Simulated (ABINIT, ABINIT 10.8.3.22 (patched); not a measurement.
## NaCl (Fm-3m): RPA correlation energy against the basis

Aim: the RPA correlation energy of NaCl (Fm-3m) as bands and response cutoff rise.

Main program and level: ABINIT 10.8.3.22 (patched build); PBE and many-body steps on it, plane waves.

The database entry behind the starting cell differs from later determinations by our own check (an axis about 0.4 % short against later determinations), so it need not match the best structure at ambient conditions.

## 1. The starting structure

It takes space group Fm-3m (No. 225, cubic). The conventional cell has a = 5.620 Å, b = 5.620 Å, c = 5.620 Å, α = 90.00°, β = 90.00°, γ = 90.00°. Nearest to Na lie 6 Cl at 2.81 Å. Cl has 6 Na at 2.81 Å nearest. Farther neighbours and most contacts between anions are not listed.

The cell and positions come from the Crystallography Open Database and are kept as given unless a step says otherwise.

## 2. Empty states on the mesh, 4×4×4 mesh, 154 bands

This step: ABINIT 10.8.3.22 (patched build); DFT, PBE, plane waves, norm-conserving pseudopotentials.

The sums over transitions need many empty states on a uniform mesh; this step solves for them.

Contents of run.abi:

```
acell 3*1.0 Angstrom
rprim 
  0.000000000000 2.810000000000 2.810000000000
  2.810000000000 0.000000000000 2.810000000000
  2.810000000000 2.810000000000 0.000000000000
ntypat 2
znucl 11 17
natom 2
typat 1 2
xred 
  0.000000000000 0.000000000000 0.000000000000
  0.500000000000 0.500000000000 0.500000000000
pp_dirpath "pseudos"
pseudos "Na.upf, Cl.upf"
ecut 38
ngkpt 4 4 4
nshiftk 1
shiftk 0 0 0
kptopt 1
chksymbreak 0
iscf -2
irdden 1
istwfk *1
nband 154
nbdbuf 14
tolwfr 1e-09
nstep 60
prtvol 0
indata_prefix "in"
outdata_prefix "out"
tmpdata_prefix "tmp"
```

Started as:

```sh
> abinit run.abi > log
```

Numbers of over 12 decimals in the logs are rounded to 6 here.

The program printed:

```text
.Version 10.8.3.22 of ABINIT. v10.8.2 released Aug 2026.

 Symmetries : space group Fm -3 m (#225); Bravais cF (face-center cubic)
[... echo of the input left out ...]
== DATASET  1 ==================================================================
-   mpi_nproc: 1, omp_nthreads: -1 (-1 if OMP is not activated)

--- !DatasetInfo
iteration_state: {dtset: 1, }
dimensions: {natom: 2, nkpt: 8, mband: 154, nsppol: 1, nspinor: 1, nspden: 1, mpw: 3383, }
cutoff_energies: {ecut:  38.0, pawecutdg:  -1.0, }
electrons: {nelect:   1.60000000E+01, charge:   0.00000000E+00, occopt:   1.00000000E+00, tsmear:   1.00000000E-02, }

 Real(R)+Recip(G) space primitive vectors, cartesian coordinates (Bohr,Bohr^-1):
 R(1)=  0.0000000  5.3101304  5.3101304  G(1)= -0.0941596  0.0941596  0.0941596
 R(2)=  5.3101304  0.0000000  5.3101304  G(2)=  0.0941596 -0.0941596  0.0941596
 R(3)=  5.3101304  5.3101304  0.0000000  G(3)=  0.0941596  0.0941596 -0.0941596
 Unit cell volume ucvol=  2.9946465E+02 bohr^3
 Angles (23,13,12)=  6.00000000E+01  6.00000000E+01  6.00000000E+01 degrees

 getcut: wavevector=  0.0000  0.0000  0.0000  ngfft=  45  45  45
         ecut(hartree)=     38.000   => boxcut(ratio)=   2.11142

--- Pseudopotential description ------------------------------------------------
- Na Generated using ONCVPSP code by D. R. Hamann
- 11.00000   9.00000  171031                  znucl, zion, pspdat
12 -101130 1 -1 1992                          pspcod,pspxc,lmax,lloc,mmax
     nproj     2     2     0
  pspatm : epsatm=    9.36084378
         --- l  ekb(1:nproj) -->
             0    2.667291   -0.676599
             1   -6.743718   -2.407365
 pspatm: atomic psp has been read  and splines computed

- Cl Generated using ONCVPSP code by D. R. Hamann
- 17.00000   7.00000  171031                  znucl, zion, pspdat
12 -101130 2 -1 1028                          pspcod,pspxc,lmax,lloc,mmax
     nproj     2     2     2
  pspatm : epsatm=    9.12776517
         --- l  ekb(1:nproj) -->
             0    8.139296    0.698720
[...]
pspatm: atomic psp has been read  and splines computed

--------------------------------------------------------------------------------

================================================================================
 prteigrs : about to open file out_EIG
 Non-SCF case, kpt    1 (  0.00000  0.00000  0.00000), residuals and eigenvalues=
  9.25E-11  1.24E-10  3.70E-10  5.03E-10  5.35E-10  4.71E-11  8.43E-11  1.21E-10
  6.15E-11  4.07E-11  4.21E-11  9.94E-10  4.95E-11  6.17E-11  2.14E-11  1.13E-10
  9.63E-11  7.78E-10  4.86E-11  5.20E-11  9.37E-11  2.12E-10  7.45E-11  6.96E-11
[...]
1.04E-03  1.59E-03
 -1.8170E+00 -7.8519E-01 -7.8519E-01 -7.8519E-01 -4.8579E-01 -1.9794E-02
 -1.9794E-02 -1.9794E-02  1.6946E-01  3.8673E-01  3.8673E-01  3.8673E-01
  4.6359E-01  4.6359E-01  5.2942E-01  6.1328E-01  6.1328E-01  6.1328E-01
[...]
4.0330E+00  4.0330E+00  4.0407E+00  4.0407E+00  4.2115E+00  4.2115E+00
  4.2115E+00  4.2881E+00  4.2881E+00  4.2881E+00  4.4177E+00  4.4248E+00
  4.4901E+00  4.4919E+00  4.4983E+00  4.5119E+00
 prteigrs : prtvol=0 or 1, do not print more k-points.

--- !ResultsGS
iteration_state: {dtset: 1, }
comment   : Summary of ground state results
lattice_vectors:
- [  0.0000000,   5.3101304,   5.3101304, ]
- [  5.3101304,   0.0000000,   5.3101304, ]
- [  5.3101304,   5.3101304,   0.0000000, ]
lattice_lengths: [   7.50966,    7.50966,    7.50966, ]
lattice_angles: [ 60.000,  60.000,  60.000, ] # degrees, (23, 13, 12)
lattice_volume:   2.9946465E+02
convergence: {deltae:  0.000E+00, res2:  0.000E+00, residm:  9.985E-10, diffor:  0.000E+00, }
etotal    :  -6.22461254E+01
entropy   :   0.00000000E+00
fermie    :  -1.97941144E-02
cartesian_stress_tensor: null
pressure_GPa: null
xred      :
- [  0.0000E+00,   0.0000E+00,   0.0000E+00, Na]
- [  5.0000E-01,   5.0000E-01,   5.0000E-01, Cl]
cartesian_forces: null
force_length_stats: {min: null, max: null, mean: null, }

 Integrated electronic density in atomic spheres:
 ------------------------------------------------
 Atom  Sphere_radius  Integrated_density
[...]
================================================================================

 ----iterations are completed or convergence reached----

 Mean square residual over all n,k,spin=   29.589E-11; max=  99.853E-11
 reduced coordinates (array xred) for    2 atoms
       0.000000000000      0.000000000000      0.000000000000
       0.500000000000      0.500000000000      0.500000000000

 cartesian coordinates (angstrom) at end:
    1      0.000000     0.000000     0.000000
    2      2.810000     2.810000     2.810000
 length scales=  1.889726125908  1.889726125908  1.889726125908 bohr
              =  1.000000000000  1.000000000000  1.000000000000 angstroms
 prteigrs : about to open file out_EIG
 Eigenvalues (hartree) for nkpt=   8  k points:
 kpt#   1, nband=154, wtk=  0.01563, kpt=  0.0000  0.0000  0.0000 (reduced coord)
[...]
4.03254    4.03297    4.03297    4.03297    4.04070    4.04070    4.21146    4.21146
   4.21146    4.28812    4.28812    4.28812    4.41772    4.42483    4.49010    4.49185
   4.49835    4.51186
 prteigrs : prtvol=0 or 1, do not print more k-points.

== END DATASET(S) ==============================================================
================================================================================

 -outvars: echo values of variables after computation  --------
            nband         154
             nkpt           8
          spgroup         225
 [... the other variables as echoed above ...]

 Calculation completed.
```

Run time: 1.9 min. Hardware: 1 MPI rank of Arm Neoverse V1, shared host; peak memory 0.13 GiB.

Numbers from this step:

* gap: 5.150 eV
* k of the valence top: 0, 0, 0
* k of the conduction bottom: 0, 0, 0
* least direct gap: 5.150 eV
* k points computed: 8
* lowest point of the top converged band, above the valence top: 110.2812 eV

On this mesh the gap is 5.150 eV.

The density comes from a self-consistent run that is not shown.

## 3. RPA energy: 4×4×4 mesh, 29 bands, screening to 43.5 eV

The RPA dielectric matrix is built and inverted for each q.

This step: RPA screening on PBE, plane waves, norm-conserving pseudopotentials.

Edit run.abi of step 2 so:

```diff
@@ -20,10 +20,15 @@
 chksymbreak 0
-iscf -2
-irdden 1
 istwfk *1
-nband 154
-nbdbuf 14
-tolwfr 1e-09
-nstep 60
-prtvol 0
+occopt 1
+irdwfk 1
+optdriver 3
+nband 29
+ecuteps 1.6
+inclvkb 2
+awtr 1
+symchi 1
+gwcalctyp 1
+nfreqre 0
+nfreqim 8
+gwrpacorr 1
 indata_prefix "in"
```

Started as:

```sh
> abinit run.abi > log
```

The program printed:

```text
.Version 10.8.3.22 of ABINIT. v10.8.2 released Aug 2026.

 Symmetries : space group Fm -3 m (#225); Bravais cF (face-center cubic)
[... echo of the input left out ...]
== DATASET  1 ==================================================================
-   mpi_nproc: 1, omp_nthreads: -1 (-1 if OMP is not activated)

--- !DatasetInfo
iteration_state: {dtset: 1, }
dimensions: {natom: 2, nkpt: 8, mband: 29, nsppol: 1, nspinor: 1, nspden: 1, mpw: 3383, }
cutoff_energies: {ecut:  38.0, pawecutdg:  -1.0, }
electrons: {nelect:   1.60000000E+01, charge:   0.00000000E+00, occopt:   1.00000000E+00, tsmear:   1.00000000E-02, }

 SCREENING: Calculation of the susceptibility and dielectric matrices

 Based on a program developped by R.W. Godby, V. Olevano, G. Onida, and L. Reining.
 Incorporated in ABINIT by V. Olevano, G.-M. Rignanese, and M. Torrent.
.Using double precision arithmetic ; gwpc =  8

[... cell and pseudopotentials left out ...]
--------------------------------------------------------------------------------

 ==== K-mesh for the wavefunctions ====
 Number of points in the irreducible wedge :     8
[... list of points left out ...]
 Together with 48 symmetry operations and time-reversal symmetry
 yields    64 points in the full Brillouin Zone.

 ==== Q-mesh for the screening function ====
 Number of points in the irreducible wedge :     8
[... list of points left out ...]
 Together with 48 symmetry operations and time-reversal symmetry
 yields    64 points in the full Brillouin Zone.

 setmesh: FFT mesh size selected  =    25x   25x   25
          total number of points  =        15625

 vcoul_init : cutoff-mode = AUXILIARY_FUNCTION
 q-points for optical limit:   1
     1)      0.000010    0.000020    0.000030

- screening: taking advantage of time-reversal symmetry
- Maximum band index for partially occupied states nbvw = 8
- Remaining bands to be divided among processors   nbcw = 21
- Number of bands treated by each node ~21

 Number of electrons calculated from density =   16.0000; Expected =   16.0000
 average of density, n =  0.053429
 r_s =    1.6471
 omega_plasma =   22.2968 [eV]

 calculating chi0 at frequencies [eV] :
  1    0.000000E+00    0.000000E+00
  2    0.000000E+00    1.343289E+03
  3    0.000000E+00    2.404413E+02
[...]
8    0.000000E+00    3.079585E+00
  9    0.000000E+00    5.512287E-01

--------------------------------------------------------------------------------
  q-point number  1        q = ( 0.000000, 0.000000, 0.000000) [r.l.u.]
--------------------------------------------------------------------------------
[... chi0 elements left out ...]
  [... further frequencies ...]

 For q-point:  0.000010 0.000020 0.000030
  dielectric constant =   2.3569
  dielectric constant without local fields =   2.7673

  Average fulfillment of the sum rule on Im[epsilon] for q-point    1 :     32.44  [%]
[... wings left out ...]
  q-point number  2        q = ( 0.250000, 0.000000, 0.000000) [r.l.u.]
--------------------------------------------------------------------------------
[... chi0 elements left out ...]
  [... further frequencies ...]

  Average fulfillment of the sum rule on Im[epsilon] for q-point    2 :     45.88  [%]

 [... 6 further q-points ...]
```

Wall time 8.5 s (1 MPI rank); peak memory 0.19 GiB.

Numbers from this step:

| Item | Value |
| --- | --- |
| ε∞ with local fields, on this mesh, along the program's q direction | 2.357 |
| the same without local fields | 2.767 |
| plasma frequency | 22.30 eV |
| plane waves in the screening matrix | 27 |
| RPA correlation energy | -4.690 eV |

Local fields lower ε∞ by 15 %. On a Γ-centred mesh this coarse the value itself is usually too large, while a short band sum pulls it down.

## 4. RPA energy: 4×4×4 mesh, 54 bands, screening to 70.7 eV

Edit run.abi of step 3 so:

```diff
@@ -24,4 +24,4 @@
 optdriver 3
-nband 29
-ecuteps 1.6
+nband 54
+ecuteps 2.6
 inclvkb 2
```

Started as:

```sh
> abinit run.abi > log
```

The program printed:

```text
.Version 10.8.3.22 of ABINIT. v10.8.2 released Aug 2026.

 Symmetries : space group Fm -3 m (#225); Bravais cF (face-center cubic)
[... echo of the input left out ...]
== DATASET  1 ==================================================================
-   mpi_nproc: 1, omp_nthreads: -1 (-1 if OMP is not activated)

--- !DatasetInfo
iteration_state: {dtset: 1, }
dimensions: {natom: 2, nkpt: 8, mband: 54, nsppol: 1, nspinor: 1, nspden: 1, mpw: 3383, }
cutoff_energies: {ecut:  38.0, pawecutdg:  -1.0, }
electrons: {nelect:   1.60000000E+01, charge:   0.00000000E+00, occopt:   1.00000000E+00, tsmear:   1.00000000E-02, }

 SCREENING: Calculation of the susceptibility and dielectric matrices

 Based on a program developped by R.W. Godby, V. Olevano, G. Onida, and L. Reining.
 Incorporated in ABINIT by V. Olevano, G.-M. Rignanese, and M. Torrent.
.Using double precision arithmetic ; gwpc =  8

[... cell and pseudopotentials left out ...]
--------------------------------------------------------------------------------

 ==== K-mesh for the wavefunctions ====
 Number of points in the irreducible wedge :     8
[...]
- Number of bands treated by each node ~46

 Number of electrons calculated from density =   16.0000; Expected =   16.0000
 average of density, n =  0.053429
 r_s =    1.6471
 omega_plasma =   22.2968 [eV]

 calculating chi0 at frequencies [eV] :
  1    0.000000E+00    0.000000E+00
  2    0.000000E+00    1.343289E+03
  3    0.000000E+00    2.404413E+02
[...]
8    0.000000E+00    3.079585E+00
  9    0.000000E+00    5.512287E-01

--------------------------------------------------------------------------------
  q-point number  1        q = ( 0.000000, 0.000000, 0.000000) [r.l.u.]
--------------------------------------------------------------------------------
[... chi0 elements left out ...]
  [... further frequencies ...]

 For q-point:  0.000010 0.000020 0.000030
  dielectric constant =   2.3723
  dielectric constant without local fields =   2.7822

  Average fulfillment of the sum rule on Im[epsilon] for q-point    1 :     48.18  [%]
[... wings left out ...]
  q-point number  2        q = ( 0.250000, 0.000000, 0.000000) [r.l.u.]
--------------------------------------------------------------------------------
[... chi0 elements left out ...]
  [... further frequencies ...]

  Average fulfillment of the sum rule on Im[epsilon] for q-point    2 :     58.24  [%]

 [... 6 further q-points ...]
```

It took 19 s on 1 MPI rank; peak memory 0.2 GiB.

This step gave:

```
ε∞ with local fields, on this mesh, along the program's q direction : 2.372
the same without local fields                                       : 2.782
plasma frequency                                                    : 22.30 eV
plane waves in the screening matrix                                 : 59
RPA correlation energy                                              : -7.631 eV
```

## 5. RPA energy: 4×4×4 mesh, 94 bands, screening to 108.8 eV

Edit run.abi of step 4 so:

```diff
@@ -24,4 +24,4 @@
 optdriver 3
-nband 54
-ecuteps 2.6
+nband 94
+ecuteps 4
 inclvkb 2
```

Started as:

```sh
> abinit run.abi > log
```

The program printed:

```text
.Version 10.8.3.22 of ABINIT. v10.8.2 released Aug 2026.

 Symmetries : space group Fm -3 m (#225); Bravais cF (face-center cubic)
[... echo of the input left out ...]
== DATASET  1 ==================================================================
-   mpi_nproc: 1, omp_nthreads: -1 (-1 if OMP is not activated)

--- !DatasetInfo
iteration_state: {dtset: 1, }
dimensions: {natom: 2, nkpt: 8, mband: 94, nsppol: 1, nspinor: 1, nspden: 1, mpw: 3383, }
cutoff_energies: {ecut:  38.0, pawecutdg:  -1.0, }
[...]
[... chi0 elements left out ...]
  [... further frequencies ...]

 For q-point:  0.000010 0.000020 0.000030
  dielectric constant =   2.3754
  dielectric constant without local fields =   2.7890

  Average fulfillment of the sum rule on Im[epsilon] for q-point    1 :     61.57  [%]
[... wings left out ...]
  q-point number  2        q = ( 0.250000, 0.000000, 0.000000) [r.l.u.]
--------------------------------------------------------------------------------
[... chi0 elements left out ...]
  [... further frequencies ...]

  Average fulfillment of the sum rule on Im[epsilon] for q-point    2 :     69.50  [%]

 [... 6 further q-points ...]
```

Run time: 55 s. Hardware: 1 MPI rank; peak memory 0.34 GiB.

Numbers from this step:

```yaml
eps_infinity_with_local_fields_on_this_mesh_along_the_program_s_q_direction: 2.375
the_same_without_local_fields: 2.789
plasma_frequency: 22.30 eV
plane_waves_in_the_screening_matrix: 113
rpa_correlation_energy: -10.17 eV
```

## 6. RPA energy: 4×4×4 mesh, 140 bands, screening to 144.2 eV

Edit run.abi of step 5 so:

```diff
@@ -24,4 +24,4 @@
 optdriver 3
-nband 94
-ecuteps 4
+nband 140
+ecuteps 5.3
 inclvkb 2
```

Started as:

```sh
> abinit run.abi > log
```

The program printed:

```text
.Version 10.8.3.22 of ABINIT. v10.8.2 released Aug 2026.

 Symmetries : space group Fm -3 m (#225); Bravais cF (face-center cubic)
[... echo of the input left out ...]
== DATASET  1 ==================================================================
-   mpi_nproc: 1, omp_nthreads: -1 (-1 if OMP is not activated)

--- !DatasetInfo
iteration_state: {dtset: 1, }
dimensions: {natom: 2, nkpt: 8, mband: 140, nsppol: 1, nspinor: 1, nspden: 1, mpw: 3383, }
cutoff_energies: {ecut:  38.0, pawecutdg:  -1.0, }
[...]
[... chi0 elements left out ...]
  [... further frequencies ...]

 For q-point:  0.000010 0.000020 0.000030
  dielectric constant =   2.3765
  dielectric constant without local fields =   2.7918

  Average fulfillment of the sum rule on Im[epsilon] for q-point    1 :     70.82  [%]
[... wings left out ...]
  q-point number  2        q = ( 0.250000, 0.000000, 0.000000) [r.l.u.]
--------------------------------------------------------------------------------
[... chi0 elements left out ...]
  [... further frequencies ...]

  Average fulfillment of the sum rule on Im[epsilon] for q-point    2 :     77.52  [%]

 [... 6 further q-points ...]
```

The job ended after 2.4 min (1 MPI rank; peak memory 0.6 GiB).

Numbers from this step:

* ε∞ with local fields, on this mesh, along the program's q direction: 2.377
* the same without local fields: 2.792
* plasma frequency: 22.30 eV
* plane waves in the screening matrix: 169
* RPA correlation energy: -12.11 eV

## 7. RPA energy: 4×4×4 mesh, 54 bands, screening to 136.1 eV, 2 frequencies

Edit run.abi of step 6 so:

```diff
@@ -24,4 +24,4 @@
 optdriver 3
-nband 140
-ecuteps 5.3
+nband 54
+ecuteps 5
 inclvkb 2
@@ -31,3 +31,3 @@
 nfreqre 0
-nfreqim 8
+nfreqim 2
 gwrpacorr 1
```

Started as:

```sh
> abinit run.abi > log
```

The program printed:

```text
.Version 10.8.3.22 of ABINIT. v10.8.2 released Aug 2026.

 Symmetries : space group Fm -3 m (#225); Bravais cF (face-center cubic)
[... echo of the input left out ...]
== DATASET  1 ==================================================================
-   mpi_nproc: 1, omp_nthreads: -1 (-1 if OMP is not activated)

--- !DatasetInfo
iteration_state: {dtset: 1, }
dimensions: {natom: 2, nkpt: 8, mband: 54, nsppol: 1, nspinor: 1, nspden: 1, mpw: 3383, }
cutoff_energies: {ecut:  38.0, pawecutdg:  -1.0, }
[...]
[... chi0 elements left out ...]
  [... further frequencies ...]

 For q-point:  0.000010 0.000020 0.000030
  dielectric constant =   2.3684
  dielectric constant without local fields =   2.7822

  Average fulfillment of the sum rule on Im[epsilon] for q-point    1 :     45.95  [%]
[... wings left out ...]
  q-point number  2        q = ( 0.250000, 0.000000, 0.000000) [r.l.u.]
--------------------------------------------------------------------------------
[... chi0 elements left out ...]
  [... further frequencies ...]

  Average fulfillment of the sum rule on Im[epsilon] for q-point    2 :     57.30  [%]

 [... 6 further q-points ...]
```

The job ended after 34 s (1 MPI rank; peak memory 0.27 GiB).

Numbers from this step:

* ε∞ with local fields, on this mesh, along the program's q direction: 2.368
* the same without local fields: 2.782
* plasma frequency: 22.30 eV
* plane waves in the screening matrix: 169
* RPA correlation energy: -9.511 eV

## 8. The rungs together

Times are wall times on 1 MPI rank of Arm Neoverse V1, shared host, good to a factor of about two.

```
bands  cutoff (eV)  plane waves  frequencies  E_c (eV/atom)     time
   29         43.5           27            8         -2.345    8.5 s
   54         70.7           59            8         -3.815     19 s
   94        108.8          113            8         -5.086     55 s
  140        144.2          169            8         -6.055  2.4 min
   54        136.1          169            2         -4.755     34 s
```

## 9. Summary of results

```yaml
4x4x4_mesh_29_bands_screening_to_43p5_ev: -2.345 eV/atom
4x4x4_mesh_54_bands_screening_to_70p7_ev: -3.815 eV/atom
4x4x4_mesh_94_bands_screening_to_108p8_ev: -5.086 eV/atom
4x4x4_mesh_140_bands_screening_to_144p2_ev: -6.055 eV/atom
limit_by_the_two_highest_rungs: -7.90 eV/atom
```

Rows off the diagonal of bands and cutoff are checks and stay out of the ladder. The energy is still falling: −0.969 eV/atom over the last rung. A line in cutoff^(−3/2) puts the limit near -7.90 eV/atom, 30 % beyond the top rung; the pair below gives -6.48, so the estimate is rough. The value holds the valence electrons of these pseudopotentials alone, on one mesh; differences between structures converge far faster than the total.

[Paths, hosts, dates, memory and timing lines, banners, echoed tables and standing remarks are left out of the program output.]

[Logs are printed without paths, hosts, clocks, repeated set-up lines and the standing remarks that a program may print on its own settings, such as how far it seeks lower states.]

[Runs of the session that timed out or met a known fault of the program may be left out.]

[Hosts, paths, dates, database ids (printed as entryN), source tags and the programs' standing remarks are cut or masked in the printed files.]

[G0W0 gaps are taken among the corrected bands and points alone; a level outside them can change the order at an edge.]

[Where the unnamed code stands beside ABINIT at settings called matched, ABINIT's density can come from a denser mesh and the files from another edition; pairs whose starting gaps differed by over 0.03 eV were left out, so agreement reads better than it is.]
